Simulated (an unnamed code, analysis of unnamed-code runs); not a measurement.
# MgH2 (Pbcn), nudged elastic band: V_H hop (2.6 Å) (q = +1), part 4 of 4

Wanted: path and barrier of a jump of H in MgH2 (Pbcn) at charge +1. The case: V_H hop (2.6 Å), in a cell of 48 host atoms with 1 H taken out.

unnamed code; plane-wave PAW DFT, r2SCAN; nudged elastic band between two relaxed defect structures at fixed charge in a uniform background.

So far, barrier forward (eV): step 4 (nudged elastic band, charge +1, r2SCAN) 0.395; step 6 (barrier from single points, r2SCAN, denser k-mesh) 0.427.

### Step 8. Band with another choice: too few band iterations

This step: plane-wave PAW DFT, r2SCAN; nudged elastic band between two relaxed defect structures at fixed charge in a uniform background.

The input, qp1.try0/input.yaml:

```yaml
crystal:
  lattice:
    - [-4.47819636, 5.4013991, 4.90197395]
    - [4.47819636, -5.4013991, 4.90197395]
    - [4.47819636, 5.4013991, -4.90197395]
  atoms:
    - { symbol: Mg, position: [0.29176834, 0.12668508, 0.6654149] }
    - { symbol: Mg, position: [0.29112843, 0.62821677, 0.17912591] }
    - { symbol: Mg, position: [0.77837526, 0.11655355, 0.16296776] }
    - { symbol: Mg, position: [0.79442293, 0.62978804, 0.66425459] }
    - { symbol: Mg, position: [0.45811583, 0.12503871, 0.33474266] }
    - { symbol: Mg, position: [0.4677635, 0.62686625, 0.86647861] }
    - { symbol: Mg, position: [0.96431671, 0.129188, 0.82768272] }
    - { symbol: Mg, position: [0.95649065, 0.62267438, 0.33465794] }
    - { symbol: Mg, position: [0.17602033, 0.33427774, 0.29050556] }
    - { symbol: Mg, position: [0.2096856, 0.87605466, 0.83338001] }
    - { symbol: Mg, position: [0.71052831, 0.3836985, 0.83279374] }
    - { symbol: Mg, position: [0.71243523, 0.87684422, 0.34153555] }
    - { symbol: Mg, position: [0.04597497, 0.38005023, 0.66402072] }
    - { symbol: Mg, position: [0.03908425, 0.86773237, 0.16454635] }
    - { symbol: Mg, position: [0.54109882, 0.37537231, 0.16722878] }
    - { symbol: Mg, position: [0.55901977, 0.91713784, 0.68424449] }
    - { symbol: H, position: [0.15957943, 0.07651224, 0.81115954] }
    - { symbol: H, position: [0.15808207, 0.56757569, 0.32229933] }
    - { symbol: H, position: [0.65274645, 0.070006, 0.31122891] }
    - { symbol: H, position: [0.6468583, 0.57143046, 0.79938357] }
    - { symbol: H, position: [0.10624208, 0.41159287, 0.92072041] }
    - { symbol: H, position: [0.09416835, 0.90295958, 0.41825956] }
    - { symbol: H, position: [0.58667837, 0.40805346, 0.42120701] }
    - { symbol: H, position: [0.58439921, 0.88763395, 0.90165964] }
    - { symbol: H, position: [0.27123589, 0.35074952, 0.68535817] }
    - { symbol: H, position: [0.26380289, 0.84422783, 0.19222353] }
    - { symbol: H, position: [0.76067843, 0.34187482, 0.19014085] }
    - { symbol: H, position: [0.76052627, 0.85038355, 0.68715286] }
    - { symbol: H, position: [0.48841004, 0.17275105, 0.58274004] }
    - { symbol: H, position: [0.48664951, 0.67536067, 0.10037615] }
    - { symbol: H, position: [0.96377242, 0.15718567, 0.06123221] }
    - { symbol: H, position: [0.98908854, 0.67541829, 0.58225813] }
    - { symbol: H, position: [0.01092684, 0.31330144, 0.40857249] }
    - { symbol: H, position: [0.01407437, 0.82447228, 0.91833957] }
    - { symbol: H, position: [0.5142442, 0.33319222, 0.91967074] }
    - { symbol: H, position: [0.51433587, 0.82515973, 0.42686389] }
    - { symbol: H, position: [0.23204663, 0.14959749, 0.30700172] }
    - { symbol: H, position: [0.24726507, 0.65415569, 0.79623671] }
    - { symbol: H, position: [0.75132287, 0.17632183, 0.82014474] }
    - { symbol: H, position: [0.73750576, 0.65458037, 0.31497983] }
    - { symbol: H, position: [0.40893957, 0.09418408, 0.08204382] }
    - { symbol: H, position: [0.91195472, 0.10101936, 0.58178139] }
    - { symbol: H, position: [0.90602873, 0.59269439, 0.08280898] }
    - { symbol: H, position: [0.34030974, 0.42133414, 0.1921474] }
    - { symbol: H, position: [0.34572922, 0.92704774, 0.68930665] }
    - { symbol: H, position: [0.8475097, 0.43150128, 0.68836224] }
    - { symbol: H, position: [0.83282462, 0.91326807, 0.17795388] }
total_charge: 1
basis:
  ecutwfc: 500
  xc_grid: 2
hamiltonian:
  xc: r2scan
kpoints:
  mp_grid: { grid: [1, 1, 1] }
scf:
  occupations: { method: fixed }
  max_iter: 80
output:
  forces: true
neb:
  images: 3
  f_tol: 0.05
  climbing: true
  initial_path: idpp
  max_iterations: 2
  order_check: false
  final_atoms:
    - { symbol: Mg, position: [0.29589639, 0.1332958, 0.66259308] }
    - { symbol: Mg, position: [0.28446677, 0.62054656, 0.16578494] }
[... 3 atom lines left out ...]
    - { symbol: Mg, position: [0.48902617, 0.62325657, 0.8418662] }
[... 2 atom lines left out ...]
    - { symbol: Mg, position: [0.20718038, 0.37420459, 0.33470796] }
    - { symbol: Mg, position: [0.20605667, 0.91580522, 0.84280516] }
[... 2 atom lines left out ...]
    - { symbol: Mg, position: [0.01683841, 0.33317486, 0.64281133] }
[... 2 atom lines left out ...]
    - { symbol: Mg, position: [0.53393016, 0.87027219, 0.66696945] }
[... 1 atom line left out ...]
    - { symbol: H, position: [0.1566931, 0.57482731, 0.31473279] }
[... 1 atom line left out ...]
    - { symbol: H, position: [0.67453868, 0.57490009, 0.81246169] }
[... 3 atom lines left out ...]
    - { symbol: H, position: [0.58392895, 0.89941899, 0.92140366] }
    - { symbol: H, position: [0.26346685, 0.36242138, 0.69755795] }
[... 7 atom lines left out ...]
    - { symbol: H, position: [0.01176129, 0.32335071, 0.4195049] }
[... 4 atom lines left out ...]
    - { symbol: H, position: [0.39214349, 0.59596634, 0.59389066] }
[... 6 atom lines left out ...]
    - { symbol: H, position: [0.34502827, 0.93676376, 0.69854935] }
[... 1 atom line left out ...]
    - { symbol: H, position: [0.83626435, 0.9170413, 0.18199179] }
```

Command:

```console
dft run input.yaml --threads 4 --pin off --max-ram 7536MiB --backend cpu --events-out ev --progress --plain --runs-dir out
```

Numbers of over 12 decimals in the logs are rounded to 6 here.

What it wrote:

```text
[... repeated set-up lines and file paths are left out, and long positions are rounded to six places ...]
Warning: neb: disabling space-group detection — the band's intermediate images generally break the endpoint symmetry, so no spatial operation reduces the k-mesh or symmetrises the density, except that a semilocal band can use its path's symmetry ahead of [...]
Engine: dft, aarch64-unknown-linux-gnu
Pseudopotentials: kind: paw
Pseudopotential: Mg, paw, valence charge 10, recommended cutoff 500 eV (meta_gga), Mg.paw
Pseudopotential: H, paw, valence charge 1, recommended cutoff 500 eV (meta_gga), H.paw
Functional definition: r2SCAN
  parameter k0 = 0.174
  parameter k1 = 0.065
  parameter a1 = 4.9479
  exchange = r2scan_x(k0 = k0, k1 = k1, a1 = a1)
  correlation = r2scan_c
parallel-image band execution: 3 concurrent image workers
NEB image 0
Crystal: 47 atoms, lattice volume = 474.286 Å³
Basis set: ecut = 500 eV, 12067 PW (Γ), exchange–correlation on 128×128×128 points (8 copies of the dense FFT grid, shifted against one another)
Bands: 142, of which v1, the nominal top of the filled ones, is band 95 counted from 1 (94 counted from 0)
Symmetry: 1 space group operations
k-points: 1
Non-local potential: Mg, projectors of the file, l = 0: 3, l = 1: 2, l = 2: 1
Non-local potential: H, projectors of the file, l = 0: 2, l = 1: 1
PAW form: soft (Blöchl's): semilocal exchange-correlation on the pseudo side does not see the compensation charge
PAW frozen core: Mg, regenerated for the run's functional (the file was generated under x = pbe(κ = 0.804, μ = 0.219515), c = pbe(β = 0.066725))
PAW one-centre angular grid: Mg, 302 points (default); XC on 224 Gauss nodes
[...]
E_vtau       = 55.971556  (kinetic-family band-sum trace: ∫τ·v_τ [+ j·A + Jᵃ·Aᵃ] dr)
  E_ewald      = -11481.380980
  E_core_change = -0.419330  (= ΣΔE_core)
  E_smearing   = -0.000000  (= −TS)
  E_closure    = -0.000000  (closes the sum)
  E_deformation_potential = 10.247562  (in the stress; not in F)
  Σ components = -31330.782698   (vs F -31330.782698, Δ=0.00e0)
--- Forces (eV/Å), atoms counted from 1 ---
  atom   1  Mg     0.02079166    -0.04958074     0.17668291
  atom   2  Mg    -0.08122926    -0.01342686     0.00215974
  [... 3 atoms left out ...]
  atom   6  Mg    -0.03642677     0.62292705    -0.13960119
  [... 2 atoms left out ...]
  atom   9  Mg    -0.41681720    -0.12461837     0.10073347
  atom  10  Mg     0.36950383    -0.15431307    -0.22314738
  [... 2 atoms left out ...]
  atom  13  Mg     0.15511732     0.05437298    -0.34473792
  [... 2 atoms left out ...]
  atom  16  Mg    -0.13933060    -0.05674516     0.58218185
  [... 7 atoms left out ...]
  atom  24  H     -0.23211545    -0.40716075    -0.24335212
  atom  25  H      0.05108689    -0.21955889     0.05594700
  [... 7 atoms left out ...]
  atom  33  H      0.07230433     0.09800394     0.11415904
  [... 4 atoms left out ...]
  atom  38  H      0.09542529     0.07352186     0.45713585
  [... 6 atoms left out ...]
  atom  45  H     -0.08758943     0.18312691    -0.20182579
  [... 2 atoms left out ...]
  max |Σ_I F_I| component: 2.11e-4 eV/Å
--- Band table (eV) ---
  k-point 0: bands = ["-74.8056", "-74.7909", "-74.7698", "-74.6792", [... 134 left out ...] "14.1592", "14.7963", "15.2923", "15.5053"]
End of that report.
this run last wrote the band of iteration 2 to <dir>
Error: NEB band did not converge after 2 iterations: max|band force component| = 7.29e-1 eV/Å (threshold 5.0e-2); [...]
this run wrote the band of iteration 2 to <dir> as well, whether or not its events were kept: a new run's `neb.initial_path` can list its `images[].positions_ang`
a run's events are kept only if it was started with --events-out <file>, and are in that file
[key lines of the parts left out:]
Free energy (F): -31330.782698 eV
Fermi energy:    2.055464 eV
```

Run time: 55 s. Hardware: 4 threads of Arm Neoverse V1, shared host; peak memory 1.5 GiB.

The run stopped before the relaxation met all its tests.

The program's message: “Error: NEB band did not converge after 2 iterations: max|band force component| = 7.29e-1 eV/Å (threshold 5.0e-2); [...]”

The fault put into the input: too few band iterations.

What was changed: too few band iterations.

Cause: the step limit was set far under what the optimiser needs. Fix: raise it, or go on from the last structure.

### Step 9. Band with another choice: stiff springs

Springs set the spacing of the images; the test is whether stiffer ones move the top.

This step: plane-wave PAW DFT, r2SCAN; nudged elastic band between two relaxed defect structures at fixed charge in a uniform background.

qp1.try1/input.yaml, as its differences from qp1.try0/input.yaml of step 8:

```diff
@@ -71,4 +71,5 @@
   initial_path: idpp
-  max_iterations: 2
+  max_iterations: 30
   order_check: false
+  spring: 20.0
   final_atoms:
```

What it wrote:

```text
[...]
parallel-image band execution: 3 concurrent image workers
NEB image 0
Crystal: 47 atoms, lattice volume = 474.286 Å³
Basis set: ecut = 500 eV, 12067 PW (Γ), exchange–correlation on 128×128×128 points (8 copies of the dense FFT grid, shifted against one another)
Bands: 142, of which v1, the nominal top of the filled ones, is band 95 counted from 1 (94 counted from 0)
Symmetry: 1 space group operations
k-points: 1
[...]
SCF iter   1: F=-31330.776862 eV  HF=-31330.938323 eV  |F-HF|=1.61e-1  |Δ(HF+E_count)|=         —  Δρ=1.84e-2  dr2=8.47e-1  dr2_τ=7.15e-2  ethr=1.77e-3  ⟨swp⟩=6.0  Hψ=416  notcnv=0  defer=45
[...]
SCF iter   7: F=-31331.112144 eV  HF=-31331.112144 eV  |F-HF|=2.29e-9  |Δ(HF+E_count)|=   7.64e-8  Δρ=1.69e-6  dr2=1.06e-8  dr2_τ=2.07e-10  ethr=5.26e-11  ⟨swp⟩=4.0  Hψ=366  notcnv=0
SCF 1 converged in 7 iterations: F = -31331.112144 eV  dr2 = 1.06e-8
[...]
NEB image 4
[...]
SCF 2 converged in 7 iterations: F = -31331.112114 eV  dr2 = 1.07e-8
[...]
NEB end point (image 0): max|allowed force component| = 1.079e-2 eV/Å (the criterion of neb.relax_end_points is 1.000e-2)
NEB end point (image 4): max|allowed force component| = 1.245e-2 eV/Å (the criterion of neb.relax_end_points is 1.000e-2)
NEB image 1
[...]
SCF 3 converged in 7 iterations: F = -31330.830351 eV  dr2 = 1.11e-8
NEB image 2
[...]
1    0.6675      0.169093                          3.230e-2
  *   2    1.3358      0.395517                          2.598e-2
      3    2.0068      0.168761                          4.621e-2
      4    2.6746      0.000030                                 —
  climbing-image geometry (image 2):
  cell:  # Å, volume = 474.2861 Å³
    - [-4.47819636, 5.4013991, 4.90197395]
    - [4.47819636, -5.4013991, 4.90197395]
    - [4.47819636, 5.4013991, -4.90197395]
  atoms:
    - { symbol: Mg, position: [0.294601, 0.130172, 0.663623] }
    - { symbol: Mg, position: [0.287510, 0.625741, 0.176208] }
    - { symbol: Mg, position: [0.783332, 0.120323, 0.165520] }
    - { symbol: Mg, position: [0.799870, 0.624547, 0.662491] }
    - { symbol: Mg, position: [0.458887, 0.125031, 0.334465] }
    - { symbol: Mg, position: [0.479272, 0.625012, 0.854835] }
    - { symbol: Mg, position: [0.958463, 0.125159, 0.834067] }
    - { symbol: Mg, position: [0.954448, 0.625144, 0.330095] }
[...]
- { symbol: Mg, position: [0.038428, 0.354360, 0.650857] }
    - { symbol: Mg, position: [0.040544, 0.872995, 0.164651] }
    - { symbol: Mg, position: [0.541163, 0.377075, 0.168200] }
    - { symbol: Mg, position: [0.545998, 0.895989, 0.685112] }
    - { symbol: H, position: [0.158057, 0.082880, 0.811181] }
    - { symbol: H, position: [0.154345, 0.573036, 0.319957] }
    - { symbol: H, position: [0.654985, 0.072603, 0.314280] }
    - { symbol: H, position: [0.657454, 0.569332, 0.798458] }
    - { symbol: H, position: [0.100288, 0.408836, 0.916652] }
    - { symbol: H, position: [0.094863, 0.905164, 0.416373] }
    - { symbol: H, position: [0.592619, 0.405758, 0.419954] }
    - { symbol: H, position: [0.596611, 0.901609, 0.919877] }
[...]
- { symbol: H, position: [0.342427, 0.427482, 0.200447] }
    - { symbol: H, position: [0.353262, 0.947084, 0.699025] }
    - { symbol: H, position: [0.855770, 0.429182, 0.689187] }
    - { symbol: H, position: [0.832120, 0.909604, 0.177863] }
[key lines of the parts left out:]
SCF converged after 2 iterations
Free energy (F): -31330.716627 eV
Fermi energy:    2.007101 eV
```

It took 96 s on 4 threads; peak memory 1.5 GiB; 5.2 min of CPU time.

The change under test: stiff springs; step limits can differ too, as the input shows.

Images along the path:

```
image  path (Å)  energy (eV)     H38: x, y, z (Å)
    0     0.000       0.0000  5.388, 2.103, 0.516
    1     0.668       0.1691  4.937, 1.916, 0.849
    2     1.336       0.3955  4.478, 1.873, 1.216
    3     2.007       0.1688  4.028, 1.918, 1.600
    4     2.675       0.0000  3.572, 2.107, 1.932
```

Read from the output:

```yaml
free_energy: -31330.7166 eV
barrier_forward: 0.3955 eV
barrier_backward: 0.3955 eV
end_less_start: 2.96e-5 eV
hop_length: 2.303 Å
```

Track of the atom that was set to move:

```
image  x (Å)  y (Å)  z (Å)  nearest neighbour  distance (Å)
    0  5.388  2.103  0.516                 Mg         1.931
    1  4.937  1.916  0.849                 Mg         1.977
    2  4.478  1.873  1.216                 Mg         1.957
    3  4.028  1.918    1.6                 Mg         1.979
    4  3.572  2.107  1.932                 Mg         1.929
```

This gives 0.396 eV against the band's 0.395 eV, in 5 iterations against 5.

### Step 10. What came out

| Quantity | Value |
| --- | --- |
| barrier forward | 0.40 eV |
| barrier backward | 0.40 eV |
| end less start | 0.00 eV |
| hop length | 2.30 Å |
| band iterations, as the log counts them | 5 |
| barrier from single points, r2SCAN, denser k-mesh | 0.43 eV |

The top of the band lies 0.40 eV above the start and 0.40 eV above the end, which are alike in energy and neighbours. For hydrogen, zero-point energy and tunnelling change the rate much, so no rate follows from this barrier alone. The order of the top as a saddle was not checked for all atoms, so a bent path could be lower. No image-charge correction is applied; it largely cancels along a path if the charge stays localised alike. Keep in mind: periodic copies of the defect are only 8.6 Å apart.

[Logs are printed without paths, hosts, clocks, repeated set-up lines and the standing remarks that a program may print on its own settings, such as how far it seeks lower states.]

[Hosts, paths, dates, database ids (printed as entryN), source tags and the programs' standing remarks are cut or masked in the printed files.]
